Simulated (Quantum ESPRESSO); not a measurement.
# Bands by layer and vacuum level of monolayer InSe, strain +5 %, part 3 of 3

How far below the vacuum do the levels of monolayer InSe, strain +5 % lie, and where along the normal do they sit? Spin–orbit coupling is left out of the bands unless a step names it.

Quantum ESPRESSO 7.5; DFT, PBEsol, plane waves, ultrasoft GBRV pseudopotentials, scalar-relativistic.

So far, gap on the k-mesh (eV): step 2 (relaxing the atoms) 0.751.

**5. Bands by layer**

The bands are solved at chosen points on the fixed potential, and their plane-wave coefficients give each state's share by layer.

File bands.in:

```
&control
  calculation = 'bands'
  prefix = 'pes'
  outdir = './tmp'
  pseudo_dir = './pp'
  verbosity = 'high'
/
&system
  ibrav = 0
  nat = 4
  ntyp = 2
  ecutwfc = 40.0
  ecutrho = 200.0
  occupations = 'smearing'
  nbnd = 28
  smearing = 'fd'
  degauss = 0.00147
/
&electrons
  conv_thr = 2.4e-08
  mixing_beta = 0.3
  electron_maxstep = 120
  mixing_mode = 'local-TF'
  diago_full_acc = .true.
/
ATOMIC_SPECIES
Se 78.9710 se_pbesol_v1.uspp.F.UPF
In 114.8180 in_pbesol_v1.4.uspp.F.UPF
CELL_PARAMETERS angstrom
 4.200000130 0.000000000 0.000000000
 -2.100000060 3.637305110 0.000000000
 0.000000000 0.000000000 20.357711410
ATOMIC_POSITIONS crystal
Se 0.333333330 0.666666670 0.624626760
In 0.666666670 0.333333330 0.568007190
In 0.666666670 0.333333330 0.432048370
Se 0.333333330 0.666666670 0.375483510
K_POINTS crystal
48
 0.33333333 0.33333333 0.00000000 1
 0.31666667 0.31666667 0.00000000 1
 0.30000000 0.30000000 0.00000000 1
 0.28333333 0.28333333 0.00000000 1
 0.26666667 0.26666667 0.00000000 1
 0.25000000 0.25000000 0.00000000 1
 ! [... 40 more points ...]
 0.36666667 0.26666667 0.00000000 1
 0.35000000 0.30000000 0.00000000 1
```

Command:

```sh
$ OMP_NUM_THREADS=1 mpirun -n 4 pw.x -nk 4 -in bands.in > bands.out
```

The program printed:

```text
[banner, memory and clock lines left out]
Program PWSCF v.7.5 starts

          URL

     Atomic positions and unit cell read from directory:
     ./tmp/pes.save/

     Message from routine setup:
     using ibrav=0 with symmetry is DISCOURAGED, use correct ibrav instead

     G-vector sticks info

     bravais-lattice index     =            0
     lattice parameter (alat)  =       7.9368  a.u.
     unit-cell volume          =    2098.7204 (a.u.)^3
     number of atoms/cell      =            4
     number of atomic types    =            2
     number of electrons       =        38.00
     number of Kohn-Sham states=           28
     kinetic-energy cutoff     =      40.0000  Ry
     charge density cutoff     =     200.0000  Ry
     Exchange-correlation= SLA  PW   PSX  PSC
                           (   1   4  10   8   0   0   0)

     celldm(1)=   7.936850  celldm(2)=   0.000000  celldm(3)=   0.000000
     celldm(4)=   0.000000  celldm(5)=   0.000000  celldm(6)=   0.000000

     crystal axes: (cart. coord. in units of alat)
               a(1) = (   1.000000   0.000000   0.000000 )
               a(2) = (  -0.500000   0.866025   0.000000 )
               a(3) = (   0.000000   0.000000   4.847074 )

     reciprocal axes: (cart. coord. in units 2 pi/alat)
               b(1) = (  1.000000  0.577351 -0.000000 )
               b(2) = (  0.000000  1.154701  0.000000 )
               b(3) = (  0.000000 -0.000000  0.206310 )

     PseudoPot. # 1 for Se read from file:
     ./pp/se_pbesol_v1.uspp.F.UPF
     Pseudo is Ultrasoft + core correction, Zval =  6.0
     Generated by new atomic code, or converted to UPF format
     Using radial grid of  877 points,  6 beta functions with:
                l(1) =   0
                l(2) =   0
                l(3) =   1
                l(4) =   1
                l(5) =   2
                l(6) =   2
     Q(r) pseudized with  8 coefficients,  rinner =    1.300   1.300   1.300
                                                       1.300   1.300

     PseudoPot. # 2 for In read from file:
     ./pp/in_pbesol_v1.4.uspp.F.UPF
     Pseudo is Ultrasoft + core correction, Zval = 13.0
     Generated by new atomic code, or converted to UPF format
     Using radial grid of  889 points,  6 beta functions with:
[...]
l(4) =   1
                l(5) =   2
                l(6) =   2
     Q(r) pseudized with  6 coefficients,  rinner =    1.400   1.400   1.400
                                                       1.400   1.400

     atomic species   valence    mass     pseudopotential
     Se                6.00    78.97100     Se( 1.00)
     In               13.00   114.81800     In( 1.00)

      6 Sym. Ops. (no inversion) found

                                    s                        frac. trans.

      isym =  1     identity

 cryst.   s( 1) = (     1          0          0      )
                  (     0          1          0      )
                  (     0          0          1      )

 cart.    s( 1) = (  1.0000000  0.0000000  0.0000000 )
                  (  0.0000000  1.0000000  0.0000000 )
                  (  0.0000000  0.0000000  1.0000000 )

      isym =  2     120 deg rotation - cryst. axis [0,0,1]

 cryst.   s( 2) = (     0          1          0      )
                  (    -1         -1          0      )
                  (     0          0          1      )

 cart.    s( 2) = ( -0.5000000 -0.8660258  0.0000000 )
[...]
isym =  3     120 deg rotation - cryst. axis [0,0,-1]

 cryst.   s( 3) = (    -1         -1          0      )
[...]
cart.    s( 3) = ( -0.5000000  0.8660258  0.0000000 )
[...]
isym =  4     inv. 180 deg rotation - cart. axis [1,0,0]

 cryst.   s( 4) = (    -1          0          0      )
[...]
cart.    s( 4) = ( -1.0000000  0.0000000  0.0000000 )
[...]
isym =  5     inv. 180 deg rotation - cryst. axis [0,1,0]

 cryst.   s( 5) = (     1          1          0      )
[...]
3        In     tau(   3) = (  0.6666667  0.3333333  0.4320484  )
         4        Se     tau(   4) = (  0.3333333  0.6666667  0.3754835  )

     number of k points=    48  Fermi-Dirac smearing, width (Ry)=  0.0015
                       cart. coord. in units 2pi/alat
        k(    1) = (   0.3333333   0.5773505   0.0000000), wk =   0.0416667
        k(    2) = (   0.3166667   0.5484830   0.0000000), wk =   0.0416667
        k(    3) = (   0.3000000   0.5196155   0.0000000), wk =   0.0416667
        k(    4) = (   0.2833333   0.4907480   0.0000000), wk =   0.0416667
        k(    5) = (   0.2666667   0.4618804   0.0000000), wk =   0.0416667
        k(    6) = (   0.2500000   0.4330129   0.0000000), wk =   0.0416667
[...]
cryst. coord.
[...]
k(   46) = (   0.3833333   0.2333333   0.0000000), wk =   0.0416667
        k(   47) = (   0.3666667   0.2666667   0.0000000), wk =   0.0416667
        k(   48) = (   0.3500000   0.3000000   0.0000000), wk =   0.0416667

     Dense  grid:   100103 G-vectors     FFT dimensions: (  36,  36, 180)

     Smooth grid:    71555 G-vectors     FFT dimensions: (  32,  32, 160)

     Dynamical RAM for                 wfc:       3.83 MB

     Dynamical RAM for     wfc (w. buffer):       3.83 MB

     Dynamical RAM for           str. fact:       3.05 MB

     Dynamical RAM for           local pot:       0.00 MB

     Dynamical RAM for          nlocal pot:       9.85 MB

     Dynamical RAM for                qrad:       2.27 MB

     Dynamical RAM for          rho,v,vnew:       9.92 MB

     Dynamical RAM for           G-vectors:       6.27 MB

     Dynamical RAM for          h,s,v(r/c):       0.14 MB

     Dynamical RAM for          <psi|beta>:       0.03 MB

     Dynamical RAM for                 psi:       7.66 MB

     Dynamical RAM for                hpsi:       7.66 MB

     Dynamical RAM for                spsi:       7.66 MB

     Dynamical RAM for      wfcinit/wfcrot:       7.68 MB

     Dynamical RAM for           addusdens:      72.93 MB

     The potential is recalculated from file :
     ./tmp/pes.save/charge-density

     negative rho (up, down):  3.414E-04 0.000E+00
     Starting wfcs are   26 randomized atomic wfcs +    2 random wfcs

     Band Structure Calculation
     Davidson diagonalization with overlap

     Computing kpt #:     1  of    12 on this pool

     Computing kpt #:     2  of    12 on this pool

     Computing kpt #:     3  of    12 on this pool

     Computing kpt #:     4  of    12 on this pool

     Computing kpt #:     5  of    12 on this pool

     Computing kpt #:     6  of    12 on this pool

[...]
Computing kpt #:    10  of    12 on this pool

     Computing kpt #:    11  of    12 on this pool

     Computing kpt #:    12  of    12 on this pool

     ethr =  6.32E-11,  avg # of iterations = 66.5

     End of band structure calculation

          k = 0.3333 0.5774 0.0000 (  9018 PWs)   bands (ev):

   -15.7536 -15.6641 -15.6576 -15.5180 -15.4157 -15.3706 -15.3550 -15.2531
   -15.2507 -15.0696 -13.0257 -12.9583  -7.2418  -6.3294  -4.7889  -4.4440
    -3.3107  -2.7810  -2.6349   1.1834   1.5148   2.5612   3.8303   4.0636
     5.1808   5.6365   6.0699   6.2096

          k = 0.3167 0.5485 0.0000 (  9008 PWs)   bands (ev):

   -15.7534 -15.6639 -15.6570 -15.5177 -15.4160 -15.3702 -15.3550 -15.2548
   -15.2489 -15.0698 -13.0304 -12.9626  -7.2408  -6.3278  -4.7699  -4.4242
    -3.3348  -2.7852  -2.6128   1.1935   1.5057   2.5547   3.8301   4.0275
     5.1098   5.5805   6.0412   6.3206

          k = 0.3000 0.5196 0.0000 (  9000 PWs)   bands (ev):

[...]
4.9575   5.4673   5.9684   6.2595

          k = 0.2833 0.4907 0.0000 (  8992 PWs)   bands (ev):

[...]
4.7561   5.4018   5.8710   6.1188

          k = 0.2667 0.4619 0.0000 (  8970 PWs)   bands (ev):

[...]
4.5289   5.4054   5.7527   5.9457

          k = 0.2500 0.4330 0.0000 (  8980 PWs)   bands (ev):

[...]
4.3002   5.4667   5.6113   5.7775

[...]
k = 0.3833 0.4907 0.0000 (  9000 PWs)   bands (ev):

[...]
4.7852   5.9051   6.0285   6.3846

          k = 0.3667 0.5196 0.0000 (  9008 PWs)   bands (ev):

[...]
4.8865   5.7652   6.0369   6.3542

          k = 0.3500 0.5485 0.0000 (  9014 PWs)   bands (ev):

   -15.7535 -15.6639 -15.6571 -15.5177 -15.4161 -15.3702 -15.3549 -15.2550
   -15.2488 -15.0698 -13.0299 -12.9621  -7.2420  -6.3297  -4.7695  -4.4230
    -3.3312  -2.7848  -2.6171   1.1919   1.5031   2.5559   3.8246   4.0211
     5.0795   5.6579   6.0527   6.3147

     XML data file, pseudopotentials, collected wavefunctions

                                        0.00s GPU  (     821 calls)
```

Wall time 39 s (4 MPI ranks of AMD EPYC 9R14 (Zen 4), shared host).

A(k,E), total over k along the path and E. Zero: valence-band maximum.

Values in eV⁻¹, 12 rows by 16 columns, each cell a mean:
```
0.9 0.9 0.9 1.4 1.6 1.5 1.9 1.8 1.5 2.6 2.1 2.1 2.1 2.5 1.4 0.9
1.1 1.2 1.8 1.8 1.8 0.7 0.1 0.3 0.9 0.2 0.1 0.1 0.1 0.1 0.4 1.0
1.0 0.8 0.8 1.0 0.9 0.8 0.9 0.9 1.3 1.9 1.9 1.7 1.9 1.8 1.6 0.9
0.0 0.0 0.0 0.0 0.2 1.0 0.8 1.0 0.6 0.1 0.1 0.1 0.2 0.1 0.0 0.0
0.0 0.0 0.1 0.7 0.9 0.9 1.1 1.0 0.8 0.8 0.2 0.1 0.0 0.0 0.0 0.0
0.9 1.2 1.1 0.4 0.4 1.8 3.5 2.8 1.1 0.4 0.8 1.0 0.9 1.0 1.0 1.0
1.9 1.5 1.6 2.8 3.1 1.9 0.4 1.2 2.6 2.9 2.8 2.9 2.6 2.6 2.0 1.9
1.3 2.1 2.2 1.1 0.7 0.9 1.1 1.0 0.9 0.9 1.1 1.0 1.0 1.3 1.7 1.3
0.7 0.1 0.2 0.9 0.7 0.1 0.0 0.1 0.3 0.9 0.4 0.1 0.0 0.1 0.1 0.7
0.8 1.0 0.8 0.3 0.6 0.6 0.6 0.6 0.6 0.5 0.7 1.0 0.9 1.0 1.0 0.8
1.1 0.9 0.9 0.7 0.5 0.4 0.5 0.5 0.4 0.6 0.9 1.0 0.8 0.8 1.1 1.1
0.0 0.0 0.0 0.0 0.0 0.0 0.0 0.0 0.0 0.0 0.0 0.0 0.0 0.0 0.0 0.0
```
Columns: k along the path (Å⁻¹) from 0 to 2.36; rows upwards: E (eV) from -7.31 to 4.74.

A(k,E), top over k along the path and E. Zero: valence-band maximum.

Ten even steps from '_' (0.00 eV⁻¹) to '@' (2.96 eV⁻¹), each cell a mean:
```
________..::::--::..............::----==----::..::--::______
..........__________..::..::..__..::______....::............
__________....::::..__________..____________________________
::--::----::......::__________....____________________::::::
____________::::____........::..__::--::::..____..----______
________________....____..____..::..____::::----::__________
____________________::..____::______________________________
______________________..::..________________________________
______________........::....::......________________________
________..::..__________..__________......__________________
....::..__________::++@@@@@@++--..________..................
::::::::::::--****++==..__..====++**##**====----::::::::::::
::......::==--::::::__________::::..__..::------++==::::..::
__..::==++::::..______..::..______....::::......::::--::..__
==--::..________..::..______..::..____________________::--==
____________..::__________________::..______________________
________..::..________________________::..__________________
::::::....______________________________..::::::::::::::::::
________..........__..........__..........__________________
......____________________________________..................
____________________________________________________________
____________________________________________________________
```
Columns: k along the path (Å⁻¹) from 0 to 2.36; rows upwards: E (eV) from -7.31 to 4.74.

A(k,E), middle over k along the path and E. Zero: valence-band maximum.

Ten even steps from '0' (0.00 eV⁻¹) to '9' (1.29 eV⁻¹), each cell a mean:
```
000013466543434578987755895000
656552000156666223101234334666
000012345510000310000000000000
799996632200000120000000001797
210000210011111004653111268212
000000000100100011013456300000
000000000010001000000000000000
000000000000100000000000000000
000000132222112222100000000000
000254200000000000233100000000
456300000012121000000354456564
221111122110001122222211111222
222212111100000010001111233322
001253210002220001234344432100
221000001110001210000000000122
000000010000000001000000000000
000001000000000000010000000000
111100000000000000000111111111
000235566678887666553100000000
443210000000000000001333333444
000000000000000000000000000000
000000000000000000000000000000
```
Columns: k along the path (Å⁻¹) from 0 to 2.36; rows upwards: E (eV) from -7.31 to 4.74.

Peaks of A(k,E) at the labelled points: for each region the eleven nearest the zero at most, each over 6 % of that point's highest, and the highest may be left out; weight and spread sum the levels within three half widths or 0.3 eV, so near peaks share levels. Peaks of the spectral function, the first 40 of 81 rows:

```csv
point,weight on,E (eV),A (1/eV),weight near the peak,rms spread of levels (eV)
K,total,-4.91,6.349,1,0
K,total,-3.37,6.486,1,0
K,total,-3.03,6.527,1,0
K,total,-1.89,6.399,1,0
K,total,-1.37,7.038,2,0.073
K,total,-1.23,6.93,2,0.073
K,total,2.59,6.348,1,0
K,total,2.93,6.531,1,0
K,total,3.97,6.315,1,0
K,top,-4.91,2.763,0.436,0
K,top,-3.37,2.611,0.402,0
K,top,-3.03,2.926,0.45,0
K,top,-1.89,2.313,0.361,0
K,top,-1.37,2.856,0.67,0.071
K,top,-1.23,1.857,0.67,0.071
K,top,2.59,1.295,0.201,0
K,top,2.93,2.187,0.338,0
K,top,3.97,1.391,0.22,0
K,middle,-4.91,0.592,0.092,0
K,middle,-3.37,0.955,0.148,0
K,middle,-3.03,0.516,0.077,0
K,middle,-1.89,1.399,0.218,0
K,middle,-1.35,1.017,0.595,0.055
K,middle,-1.23,3.096,0.595,0.055
K,middle,2.59,3.495,0.557,0
K,middle,2.93,1.823,0.272,0
K,middle,3.97,3.388,0.538,0
Γ,total,-5.33,6.292,1,0
Γ,total,-2.87,6.214,1,0
Γ,total,-1.09,15.38,4,0.05
Γ,total,-1.01,15.06,4,0.05
Γ,total,-0.13,6.465,1,0
Γ,total,0.75,6.406,1,0
Γ,total,2.05,6.219,1,0
Γ,total,4.21,12.74,2,0
Γ,top,-5.33,1.123,0.178,0
Γ,top,-2.87,2.308,0.371,0
Γ,top,-1.09,7.002,1.875,0.05
Γ,top,-1.01,7.239,1.875,0.05
Γ,top,-0.13,2.569,0.396,0
```

States with weight above 0.08 nearest the zero at K of the zone, within the window kept, -5.9 to 4.8 eV (levels that the program groups as degenerate share a row):

```csv
E (eV),"weight, total","weight, top","weight, middle"
-5.82,1.00,0.31,0.33
-4.91,1.00,0.44,0.09
-3.37,1.00,0.40,0.15
-3.02,1.00,0.45,0.08
-1.89,1.00,0.36,0.22
-1.36,1.00,0.42,0.10
-1.22,1.00,0.25,0.49
2.60,1.00,0.20,0.56
2.93,1.00,0.34,0.27
3.98,1.00,0.22,0.54
```

States with weight above 0.08 nearest the zero at Γ of the zone, within the window kept, -5.9 to 4.8 eV (levels that the program groups as degenerate share a row):

```csv
E (eV),"weight, total","weight, top","weight, middle"
-5.33,1.00,0.18,0.59
-2.88,1.00,0.37,0.20
-1.09,2.00,0.90,0.11
-0.99,2.00,0.98,0.07
-0.13,1.00,0.40,0.17
0.75,1.00,0.44,0.09
2.04,1.00,0.40,0.19
4.22,2.00,0.55,0.78
```

States with weight above 0.08 nearest the zero at M of the zone, within the window kept, -5.9 to 4.8 eV (levels that the program groups as degenerate share a row):

```csv
E (eV),"weight, total","weight, top","weight, middle"
-5.02,1.00,0.44,0.09
-2.60,1.00,0.31,0.34
-2.06,1.00,0.43,0.10
-1.84,1.00,0.47,0.06
-1.57,1.00,0.41,0.12
-1.00,1.00,0.29,0.39
1.91,1.00,0.38,0.16
1.93,1.00,0.32,0.35
4.13,1.00,0.33,0.28
4.34,1.00,0.33,0.33
```

**6. Outcome**

```yaml
ionisation_potential: 5.74 eV
electron_affinity_kohn_sham: 4.99 eV
```

What this shows: The valence top of monolayer InSe, strain +5 % lies 5.74 eV below the vacuum and the lowest empty level 4.99 eV. The gap on the path is indirect, from a point between K and Γ to Γ. The strain counts from the parent's lattice, not from this functional's own. Spin–orbit coupling is left out, which matters for the heavy atoms here. The affinity uses the Kohn–Sham gap, which is too small, so the true affinity is lower and the true ionisation potential usually higher.

[Logs are printed without paths, hosts, clocks, repeated set-up lines and the standing remarks that a program may print on its own settings, such as how far it seeks lower states.]

[Hosts, paths, dates, database ids (printed as entryN), source tags and the programs' standing remarks are cut or masked in the printed files.]

[Maps of the electrostatic potential energy from the unnamed code leave out the sawtooth potential of an applied field or a dipole correction, so their vacuum need not be flat; work functions include it.]
